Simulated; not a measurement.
# V_N-Pt_Al (−1) in a 72-atom cell of AlN (P6_3mc), part 2 of 2

One charge state (−1) of a complex in AlN (P6_3mc), run in a cell of 72 host atoms with 1 site emptied and Pt put on another atom's site.

Plane-wave PAW DFT, r2SCAN; relaxation and single points of a defect supercell at fixed charge in a uniform background.

So far: The starting structure; Relaxing the atoms, r2SCAN.

## Step 2: Relaxing the atoms, r2SCAN (continued)

Level of this step: plane-wave PAW DFT, r2SCAN; relaxation of all atoms of a defect supercell at fixed charge in a uniform background; PAW set soft_1.

Step by step:

```tsv
step	energy less that of the first step (eV)	largest force component (eV/Å)
1	0.0000	7.0982
2	-4.0946	4.0273
3	-5.7634	3.0034
4	-6.5434	1.0698
5	-6.6761	0.6165
6	-6.6868	0.7669
7	-6.7588	0.2529
8	-6.7478	0.3874
9	-6.7778	0.0456
10	-6.7783	0.0519
11	-6.7787	0.0116
```

Relaxation step 8 was tried and not accepted.

The atoms that moved most (Å, from the sites as typed, ahead of the random displacement, the mean shift of all atoms taken out):

```tsv
atom	dx	dy	dz	length
Pt57	-0.611	-0.375	-0.262	0.763
N66	0.009	0.141	-0.034	0.145
Al34	0.092	0.067	0.046	0.123
N58	0.110	-0.046	-0.024	0.121
Al26	0.104	0.041	0.046	0.120
N3	0.073	0.053	0.025	0.094
N63	-0.047	-0.034	0.067	0.089
N11	0.079	0.035	0.022	0.089
```

The largest force component ends at 0.0116 eV/Å, within the tolerance of 0.02 eV/Å. The energy fell by 6.78 eV, counted from the randomly displaced start.

The atoms nearest to the centre after the run:

```tsv
atom	distance (Å)
Pt57	0.183
Al34	2.325
Al26	2.325
N63	2.413
Al33	2.414
N58	2.506
N66	2.532
Al36	2.923
N59	2.972
```

## Step 3: Single point

The relaxed structure is kept and the sampling changed to a 2×2×2 shifted mesh. This run also reports how far each state near the gap is spread, and the spin density at the nuclei.

The sampling is now a 2×2×2 shifted mesh.

qm1_M1.point/input.yaml

```yaml
crystal:
  checkpoint: "../qm1_M1.relax.run"
  host: checkpoint
total_charge: -1
basis:
  ecutwfc: 500
  xc_grid: 2
hamiltonian:
  xc: r2scan
  pseudopotentials: { kind: paw, paw: { folder: soft_1 } }
kpoints:
  mp_grid: { grid: [2, 2, 2], shift: [0.5, 0.5, 0.5] }
magnetization:
  spin_polarized: true
  initial_magnetization: 1
  spin_locking: { lock_magnetization: hard }
scf:
  occupations: { method: fermi_dirac, width: 0.01 }
  max_iter: 60
output:
  forces: true
  eigenvalues: true
  charged_corrections:
    epsilon: [4.49, 4.49, 4.72]
    static_epsilon: [8.15, 8.15, 9.65]
    defect_position: [0.666667, 0.5, 0.47]
  eigenstates: { localisation: true }
  populations: true
  efg: {}
checkpoint:
  read: "../qm1_M1.relax.run"
  write: "../qm1_M1.point.run"
  compress: false
  write_wavefunctions: false
  write_every: 100000
```

On the command line:

```sh
dft run input.yaml --threads 4 --pin off --max-ram 15073MiB --backend cpu --events-out ev --progress --plain --runs-dir out
```

Numbers of over 12 decimals in the logs are rounded to 6 here.

Output:

```text
[...]
crystal.checkpoint: the structure is that of <dir>, a `relax` run, at its step 11: its result, under r2scan at a charge of -1 e; 71 atoms read, 0 with a starting moment; crystal.structure_sha256 for this input is
Pt: output.efg is read without spin–orbit coupling, which moves field gradients at and beside such atoms by some per cent and up to a factor of two; PAW files take it under magnetization.noncollinear and magnetization.spin_orbit
[...]
Crystal: 71 atoms, lattice volume = 748.907 Å³
Basis set: ecut = 500 eV, 18913 PW (Γ), exchange–correlation on 144×144×150 points (8 copies of the dense FFT grid, shifted against one another)
Bands: 221, of which v1, the nominal top of the filled ones, is band 150 counted from 1 (149 counted from 0)
Symmetry: 1 space group operations
[...]
k-points: 4 of 8 (time reversal used)
[...]
Stability of the state it starts from, as read at its close in the collinear treatment: not read, because the mixer in use, unlike msr1, does not test its closes by its own steps (another_mixer); its run was given moments
Starting moments: Σ|m| = 1 μB on 71 of 71 sites; this step starts from the density that it was given
[...]
SCF iter  10: F=-45021.389699 eV  HF=-45021.389699 eV  |F-HF|=9.75e-10  |Δ(HF+E_count)|=   8.01e-9  Δρ=7.08e-7 (↑6.83e-7 ↓7.08e-7)  dr2=1.11e-8  dr2_τ=9.31e-11  dr2_m=9.74e-11  M=1.000 μB ∫|m|=1.201 μB  ethr=1.23e-11  ⟨swp⟩=3.0  Hψ=4192  notcnv=0
SCF 1 converged in 10 iterations: F = -45021.389699 eV  dr2 = 1.11e-8
[...]
this state was not tested for a lower state beside it, because the mixer in use, unlike msr1, does not test its closes by its own steps (another_mixer; see scf.mixing.algorithm and scf.lower_state_search)
SCF converged after 10 iterations
Magnetization: 1.0000 μB (150.0000 up, 149.0000 down)
Absolute magnetization: 1.2056 μB (∫|ρ↑−ρ↓|, with the PAW one-centre terms)
[...]
Per-site moments (μB) at R_I (Å): [(1.7439773234994968e-6, 0.780912), (1.1382491038509869e-5, 0.781194), (-0.000330648, 0.781923), [... 68 left out ...]
Free energy (F): -45021.389699 eV
[...]
Internal energy: -45021.389699 eV  (E = F + TS)
E sigma→0 (E₀):  -45021.389699 eV
Fermi energy:    8.506700 (↑ 10.263715, ↓ 8.506692) eV
[...]
--- Forces (eV/Å), atoms counted from 1 ---
  atom   1  Al     0.02752960    -0.01308849    -0.05121336
  atom   2  Al    -0.04308549     0.03775503    -0.01614271
  [... 23 atoms left out ...]
  atom  26  Al     0.01006068    -0.03071452     0.02078689
  [... 6 atoms left out ...]
  atom  33  Al     0.01444563    -0.02520507    -0.01184178
  atom  34  Al    -0.02001175    -0.01394904    -0.03154261
  [... 1 atom left out ...]
  atom  36  Al     0.01637082    -0.01476337    -0.01190077
  [... 19 atoms left out ...]
  atom  56  Al     0.02614989    -0.01558435    -0.01154054
  atom  57  Pt    -0.03086462     0.12475751    -0.05717973
  atom  58  N      0.05405471    -0.04872150     0.02393788
  atom  59  N     -0.03351367     0.01660476     0.00871266
  [... 3 atoms left out ...]
  atom  63  N     -0.04103804     0.03652743     0.02505367
  [... 2 atoms left out ...]
  atom  66  N      0.08518596    -0.07462699     0.07862992
  [... 5 atoms left out ...]
  max |Σ_I F_I| component: 2.70e-2 eV/Å
--- PAW observables at the nuclei: V_zz in 10²¹ V/m², potentials from the cell's mean, atoms counted from 1 ---
  [... 50 lines on atoms farther from the defect left out ...]
  atom  26  Al V_zz =    +1.650011   η = 0.6220   by run symmetry: allowed
            electrostatic potential = -1231.134048 V   contact ρ = 10108.864006 e/Å³   contact ρ_s (e/Å³): all electrons -0.073140, valence -0.069661
  [... 12 lines on atoms farther from the defect left out ...]
  atom  33  Al V_zz =    +3.317379   η = 0.0930   by run symmetry: allowed
[...]
atom  34  Al V_zz =    +1.538733   η = 0.5065   by run symmetry: allowed
[...]
atom  36  Al V_zz =    +1.554121   η = 0.5385   by run symmetry: allowed
[...]
atom  56  Al V_zz =    -1.223257   η = 0.2127   by run symmetry: allowed
[...]
atom  57  Pt V_zz =   +41.508211   η = 0.1271   by run symmetry: allowed
[...]
atom  58  N  V_zz =    +2.061612   η = 0.5257   by run symmetry: allowed
[...]
atom  59  N  V_zz =    +1.474451   η = 0.1757   by run symmetry: allowed
[...]
atom  63  N  V_zz =    +5.716155   η = 0.0882   by run symmetry: allowed
[...]
atom  66  N  V_zz =    +1.806258   η = 0.5763   by run symmetry: allowed
[...]
F Makov-Payne    = n/a  (the rows are of the electrons' constant alone; dft place-levels tells what screens the charge)
[...]
--- Band table (eV; the first three rows and the last of 8) ---
[...]
[... further k-points left out ...]
--- Löwdin populations: 71 sites ---
  site symbol       q [e]    m [muB]
     0     Al      1.8762    -0.0003
     1     Al      1.8777    -0.0000
  [... 23 atoms left out ...]
    25     Al      2.1576    -0.0083
  [... 6 atoms left out ...]
    32     Al      2.0936     0.0873
    33     Al      2.1649    -0.0109
  [... 1 atom left out ...]
    35     Al      1.9093    -0.0079
  [... 19 atoms left out ...]
    55     Al      1.8959    -0.0023
    56     Pt     17.4636     0.3372
    57      N      6.0823     0.0500
    58      N      6.0421     0.1261
  [... 3 atoms left out ...]
    62      N      5.9717     0.3011
  [... 2 atoms left out ...]
    65      N      6.0926     0.0356
  [... 5 atoms left out ...]
  spilling = 0.008470 (of n_electrons = 299.000000)
```

Elapsed: 2.7 min, on 4 threads of Arm Neoverse V2, shared host; peak memory 4.7 GiB; 11 min of CPU time.

Under r2SCAN at a 2×2×2 shifted mesh the largest force component on this structure is 0.12 eV/Å, so it isn't at rest in these settings.

States next to the filling edge at the first k-point, on the run's own zero (eigenstates.tsv). The participation number counts the atoms that a state is spread over, of 71; bands count from 0.

```tsv
spin	band	energy (eV)	occupation	participation	largest share on	share
down	143	6.832	1.00	27.4	Pt57	0.10
down	144	6.897	1.00	18.6	Pt57	0.14
down	145	7.109	1.00	4.8	Pt57	0.43
down	146	7.149	1.00	4.4	Pt57	0.46
down	147	8.012	1.00	6.8	Pt57	0.29
down	148	8.194	1.00	6.1	N66	0.28
down	149	8.825	0.00	5.2	Pt57	0.37
down	150	12.576	0.00	17.5	Pt57	0.16
down	151	12.674	0.00	23.3	Pt57	0.13
down	152	12.964	0.00	24.7	Pt57	0.13
down	153	13.097	0.00	65.0	Al69	0.03
up	144	6.830	1.00	25.9	N66	0.12
up	145	7.018	1.00	5.9	Pt57	0.38
up	146	7.054	1.00	5.5	Pt57	0.40
up	147	7.769	1.00	6.8	Pt57	0.31
up	148	7.986	1.00	6.8	Pt57	0.26
up	149	8.130	1.00	6.0	N66	0.29
up	150	12.470	0.00	16.1	Pt57	0.18
up	151	12.600	0.00	20.4	Pt57	0.15
up	152	12.903	0.00	20.4	Pt57	0.15
up	153	13.088	0.00	64.6	Al53	0.03
up	154	13.208	0.00	63.6	Pt57	0.03
```

Under r2SCAN at the first k-point of a 2×2×2 shifted mesh, the highest filled state is spin down, spread over 6 of 71 atoms, and the lowest empty one, 0.63 eV above it, is spin down, spread over 5 of 71 atoms.

Löwdin populations of the atoms near the centre, and their excess over far atoms of the same element, which can also hold differences between inequivalent host sites (the log counts sites from 0):

```tsv
atom	distance from the centre (Å)	electrons	excess
Pt57	0.18	17.464	-
Al34	2.32	2.165	0.292
Al26	2.33	2.158	0.284
N63	2.41	5.972	-0.103
Al33	2.41	2.094	0.220
N58	2.51	6.082	0.007
N66	2.53	6.093	0.018
Al36	2.92	1.909	0.036
```

The largest moments in the atoms' spheres: Pt57 0.29, N63 0.20, N59 0.10, N58 0.03, N66 0.02, N70 0.02 μB.

Contact couplings A = (2/3) μ0 ge μB gN μN ρs / (2S h), for each element's most abundant magnetic isotope:

```tsv
atom	isotope	distance from the centre (Å)	contact spin density (e/Å³)	A (MHz)
Pt57	195Pt	0.18	8.85	1279.4
Al33	27Al	2.41	0.257	44.3
N63	14N	2.41	0.739	35.4
Al61	27Al	4.81	0.134	23.2
N59	14N	2.97	0.476	22.8
Al34	27Al	2.32	-0.0834	-14.4
Al26	27Al	2.33	-0.0731	-12.6
Al36	27Al	2.92	-0.0531	-9.2
Al60	27Al	3.61	-0.0478	-8.3
Al68	27Al	3.60	-0.0454	-7.8
```

From the caveats of place-levels on the r2SCAN run of this state at a 2×2×2 shifted mesh, each cut to its opening words:

- charge −1 (1 μB): flagged: stability check not made

## Step 4: Outcome

| Quantity | Value |
| --- | --- |
| charge | −1 |
| total moment | 1.00 μB, locked in the input |
| energy gained in the first finished relaxation of this state as set up | 6.78 eV, from the randomly displaced start |
| largest displacement from the ideal sites | 0.76 Å |
| atoms nearest to the centre | Pt 0.18, Al 2.32, Al 2.33, N 2.41, Al 2.41, N 2.51, N 2.53 Å |
| correction by place-levels, image charge and alignment (r2SCAN) | 0.04 eV |
| highest filled state at the first k-point | spin down, spread over 6 of 71 atoms |
| lowest empty state at the first k-point | 0.63 eV above it, spin down, spread over 5 of 71 atoms |
| largest moment in an atom's sphere | 0.29 μB on Pt57 |
| largest contact hyperfine coupling | 1279 MHz (195Pt, Pt57) |

In words: At charge −1 the cell relaxes by 6.78 eV from its start (a figure that depends in part on that start) in its first finished relaxation; after the last one (r2SCAN) atoms stand up to 0.76 Å from the ideal sites; at the first k-point the highest filled state is spread over 6 of 71 atoms and the lowest empty one lies 0.63 eV above it. place-levels (r2SCAN) holds charge −1 at 1 μB, and puts (0/−1) at 1.43 eV above the valence top, with a gap of 4.88 eV. The energy fell by 6.779 eV from the randomly displaced start; against the sites as typed, Pt57 ends farthest off, by 0.76 Å, once the mean shift is taken out. Against a neutral run at the same places, place-levels reads the difference in charge as narrow (1.72 Å where it is widest against the cell, wide from 1.72 Å); the carrier so read can be that of either run. Keep in mind: r2SCAN makes the gap too small and tends to spread out bound carriers; spin–orbit coupling, which can matter with heavy atoms, is left out; force components of up to 0.12 eV/Å remain in a run at the final settings.

[Logs are printed without paths, hosts, clocks, repeated set-up lines and the standing remarks that a program may print on its own settings, such as how far it seeks lower states.]

[Hosts, paths, dates, database ids (printed as entryN), source tags and the programs' standing remarks are cut or masked in the printed files.]

[A defect's name tells the site on which it was built; relaxed atoms can leave that site.]

[For some hosts the program warned that the k-mesh of the response run may be too coarse for force constants and the static dielectric constant; such warnings are not shown here.]
